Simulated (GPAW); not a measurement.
SnTe (Fm-3m), treated twice.

The database entry behind the starting cell differs from later determinations by our own check (about 0.3 % short), so it need not match the best structure at ambient conditions.

```xyz
2
Lattice="0.0000 3.1508 3.1508 3.1508 0.0000 3.1508 3.1508 3.1508 0.0000" Properties=species:S:1:pos:R:3 pbc="T T T"
Sn    0.0000    0.0000    0.0000
Te    3.1508    3.1508    3.1508
```

The cell and positions come from the Crystallography Open Database and are kept as given unless a step says otherwise. Spin-orbit coupling is left out unless a run names it.

The first (GPAW, G0W0 on PBE, PAW, 4×4×4 mesh, 260 bands, screening to 150 eV, Godby-Needs plasmon pole) moved the gap on the mesh from 0.11 eV to 0.21 eV.

Q: What gap does the second give (GPAW, G0W0 on PBE, PAW, 4×4×4 mesh, 260 bands, screening to 150 eV, multipole)?

0.21 eV, that is −0.0004 eV from the first. These two treatments agree here; that need not hold for other pole counts or grids.

These stock PAW sets were not made for GW; the filled d or f shell of Te lies in the frozen core, which bears on start and correction.

In the G0W0 run levels were corrected at 2 k points alone, so a gap called «on the mesh» is the least over those, and an edge elsewhere would be missed.

Measured cost of this study's runs, whether or not they are used above (GPAW, PBE, SnTe, 2 atoms, k-mesh 4×4×4, cutoff 450 eV), all on 8 MPI ranks of Intel Xeon at 2.60GHz (Ice Lake), shared host:

| run | bands | screening cutoff | frequencies | wall time |
| --- | --- | --- | --- | --- |
| states at fixed density | 270 | – | – | 7.4 s |
| G0W0 | 260 | 150 eV | plasmon pole | 75 s |
| G0W0 | 260 | 150 eV | – | 2.9 min |

Each time is that of one step. Some steps read the files of earlier runs, which need not all be listed here.

[Paths, hosts, dates, memory and timing lines, banners, echoed tables and standing remarks are left out of the program output.]

[Logs are printed without paths, hosts, clocks, repeated set-up lines and the standing remarks that a program may print on its own settings, such as how far it seeks lower states.]

[Runs of the session that timed out or met a known fault of the program may be left out.]

[Hosts, paths, dates, database ids (printed as entryN), source tags and the programs' standing remarks are cut or masked in the printed files.]
